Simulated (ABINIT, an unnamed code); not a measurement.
# MgZrF6 (Fm-3m): Bethe-Salpeter spectra with ABINIT, part 2 of 2

Wanted: excitons and ε₂ of MgZrF6 (Fm-3m).

ABINIT 10.8.3 and the unnamed code; LDA and many-body steps on it, plane waves. Known limits of the many-body steps: not at the basis limit; no spin-orbit coupling; coarse k mesh; bindings not settled in the k mesh.

So far. Step 8 (Dielectric constant by perturbation theory): The field response gives a mean ε∞ of 2.05, which the model screening below takes as its input. Step 10 (Empty states on the mesh, 4×4×4 mesh, 52 bands): On this mesh the gap is 6.828 eV.

## Step 11: Denser, shifted k mesh (4×4×4)

This step: Bethe-Salpeter equation on LDA with a scissors shift, plane waves, norm-conserving pseudopotentials.

The input, run.abi:

```
acell 3*1.0 Angstrom
rprim 
  0.000000000000 3.988016550000 3.988016550000
  3.988016550000 0.000000000000 3.988016550000
  3.988016550000 3.988016550000 -0.000000000000
ntypat 3
znucl 12 40 9
natom 8
typat 1 2 3 3 3 3 3 3
xred 
  0.500000000000 0.500000000000 0.500000000000
  0.000000000000 0.000000000000 0.000000000000
  0.747623080000 0.252376920000 0.252376920000
  0.252376920000 0.747623080000 0.747623080000
  0.252376920000 0.747623080000 0.252376920000
  0.747623080000 0.252376920000 0.747623080000
  0.252376920000 0.252376920000 0.747623080000
  0.747623080000 0.747623080000 0.252376920000
pp_dirpath "pseudos"
pseudos "Mg.upf, Zr.upf, F.upf"
ecut 38
ngkpt 4 4 4
nshiftk 1
shiftk 0.11 0.21 0.31
kptopt 3
chksymbreak 0
istwfk *1
occopt 1
irdwfk 1
optdriver 99
bs_calctype 1
mbpt_sciss 5.259 eV
bs_loband 20
nband 40
bs_exchange_term 1
bs_coulomb_term 21
bs_coupling 0
bs_algorithm 2
bs_freq_mesh 0 18 0.1 eV
zcut 0.15 eV
ecuteps 3
ecutwfn 19
inclvkb 2
mdf_epsinf 2.05
irdden 1
bs_haydock_niter 300
bs_haydock_tol -0.02 0
indata_prefix "in"
outdata_prefix "out"
tmpdata_prefix "tmp"
```

Command:

```
$ OMP_NUM_THREADS=1 mpirun -n 4 abinit run.abi > log
```

The job ended (4 MPI ranks of Arm Neoverse V2, shared host).

This step gave:

```yaml
direct_gap_of_the_transition_levels: 12.09 eV
transitions_in_the_window: 6656
coulomb_term_of_one_mesh_cell: 0.9902 eV
```

## Step 12: Empty states on the mesh, 4×4×4 mesh, 52 bands

This step: DFT, LDA, plane waves, norm-conserving pseudopotentials.

run.abi: that of step 11 with these lines changed.

```diff
@@ -26,23 +26,10 @@
 chksymbreak 0
+iscf -2
+irdden 1
 istwfk *1
-occopt 1
-irdwfk 1
-optdriver 99
-bs_calctype 1
-mbpt_sciss 5.259 eV
-bs_loband 20
-nband 40
-bs_exchange_term 1
-bs_coulomb_term 21
-bs_coupling 0
-bs_algorithm 2
-bs_freq_mesh 0 18 0.1 eV
-zcut 0.15 eV
-ecuteps 3
-ecutwfn 19
-inclvkb 2
-mdf_epsinf 2.05
-irdden 1
-bs_haydock_niter 300
-bs_haydock_tol -0.02 0
+nband 52
+nbdbuf 4
+tolwfr 1e-09
+nstep 60
+prtvol 0
 indata_prefix "in"
```

Hardware: 4 MPI ranks.

Numbers from this step:

```yaml
gap: 6.828 eV
k_of_the_valence_top: 0.0275, 0.0525, 0.0775
k_of_the_conduction_bottom: 0.0275, 0.0525, 0.0775
least_direct_gap: 6.828 eV
k_points_computed: 64
lowest_point_of_the_top_converged_band_above_the_valence_top: 16.03 eV
```

On this mesh the gap is 6.828 eV.

## Step 13: Denser, shifted k mesh (4×4×4)

This step: Bethe-Salpeter equation on LDA with a scissors shift, plane waves, norm-conserving pseudopotentials.

run.abi: that of step 12 with these lines changed.

```diff
@@ -26,10 +26,23 @@
 chksymbreak 0
-iscf -2
+istwfk *1
+occopt 1
+irdwfk 1
+optdriver 99
+bs_calctype 1
+mbpt_sciss 5.259 eV
+bs_loband 20
+nband 40
+bs_exchange_term 1
+bs_coulomb_term 21
+bs_coupling 0
+bs_algorithm 2
+bs_freq_mesh 0 18 0.1 eV
+zcut 0.15 eV
+ecuteps 3
+ecutwfn 19
+inclvkb 2
+mdf_epsinf 2.05
 irdden 1
-istwfk *1
-nband 52
-nbdbuf 4
-tolwfr 1e-09
-nstep 60
-prtvol 0
+bs_haydock_niter 300
+bs_haydock_tol -0.02 0
 indata_prefix "in"
```

Numbers from this step:

```yaml
direct_gap_of_the_transition_levels: 12.09 eV
transitions_in_the_window: 6656
coulomb_term_of_one_mesh_cell: 0.9902 eV
```

## Step 14: The runs together

| run | mesh | transitions | broadening (eV) | direct gap (eV) | lowest state (eV) | binding (eV) | mesh cell's term (eV) | tallest peak (eV) | height |
| --- | --- | --- | --- | --- | --- | --- | --- | --- | --- |
| excitons | 2×2×2 | 1008 | 0.15 | 12.083 | 8.880 | 3.203 | 2.049 | 13.30 | 3.43 |
| triplet (no exchange term) | 2×2×2 | 680 | 0.15 | 12.083 | 8.733 | 3.350 | 2.049 | - | - |
| beyond Tamm-Dancoff | 2×2×2 | 680 | 0.15 | 12.083 | 8.880 | 3.203 | 2.049 | 10.70 | 3.00 |
| model screening | 2×2×2 | 1008 | 0.15 | 12.083 | - | - | 1.980 | 13.50 | 3.06 |
| denser, shifted k mesh (4×4×4) | 4×4×4 | 6656 | 0.15 | 12.087 | - | - | 0.990 | 11.90 | 3.46 |
| denser, shifted k mesh (4×4×4) | 4×4×4 | 6656 | 0.15 | 12.087 | - | - | 0.990 | 11.90 | 3.46 |

## Step 15: Results

```
excitons                       : lowest state 8.880 eV (not settled in the k mesh)
triplet (no exchange term)     : lowest state 8.733 eV (not settled in the k mesh)
beyond Tamm-Dancoff            : lowest state 8.880 eV (not settled in the k mesh)
model screening                : tallest peak 13.5 eV
denser, shifted k mesh (4×4×4) : tallest peak 11.9 eV
denser, shifted k mesh (4×4×4) : tallest peak 11.9 eV
```

**Reading.** On the 2×2×2 mesh the lowest exciton lies at 8.880 eV, 3.203 eV below the direct gap; one cell of the mesh carries a screened Coulomb term of 2.05 eV, so this binding is not shown settled. That state is dark or weak; the first strong one lies at 9.089 eV. Bindings below are those of the lowest state. Triplet (no exchange term), against «excitons (2×2×2)»: the lowest state moves by −0.147 eV (keys changed: bs_loband, nband, bs_exchange_term and bs_freq_mesh). Triplets are dark. Beyond Tamm-Dancoff, against «excitons (2×2×2)»: the lowest state stays within 0.01 eV (keys changed: bs_loband, nband, bs_coupling and bs_freq_mesh). Model screening, against «excitons (2×2×2)»: the tallest peak goes from 13.30 eV to 13.50 eV (keys changed: bs_coulomb_term, bs_algorithm, irdscr, mdf_epsinf, irdden, bs_haydock_niter and bs_haydock_tol). Denser, shifted k mesh (4×4×4), against «model screening (2×2×2)»: the tallest peak goes from 13.50 eV to 11.90 eV (keys changed: ngkpt, shiftk, kptopt, bs_loband, nband, ecuteps and the band window). Denser, shifted k mesh (4×4×4), against «denser, shifted k mesh (4×4×4)»: the tallest peak stays. For «beyond Tamm-Dancoff» the program prints the energy to 0.01 eV alone, so further digits and smaller shifts mean nothing. Lines within a few meV of each other can be one level split by numerical noise, or distinct levels. Screening is static and electronic alone, and only transitions inside the band window count. The 2×2×2 mesh is coarse for this cell, which bears on the long-range parts of exchange and screening. The many-body steps are scalar-relativistic: spin-orbit coupling is not in them.

[Paths, hosts, dates, memory and timing lines, banners, echoed tables and standing remarks are left out of the program output.]

[Logs are printed without paths, hosts, clocks, repeated set-up lines and the standing remarks that a program may print on its own settings, such as how far it seeks lower states.]

[Runs of the session that timed out or met a known fault of the program may be left out.]

[Hosts, paths, dates, database ids (printed as entryN), source tags and the programs' standing remarks are cut or masked in the printed files.]

[G0W0 gaps are taken among the corrected bands and points alone; a level outside them can change the order at an edge.]

[Where the unnamed code stands beside ABINIT at settings called matched, ABINIT's density can come from a denser mesh and the files from another edition; pairs whose starting gaps differed by over 0.03 eV were left out, so agreement reads better than it is.]
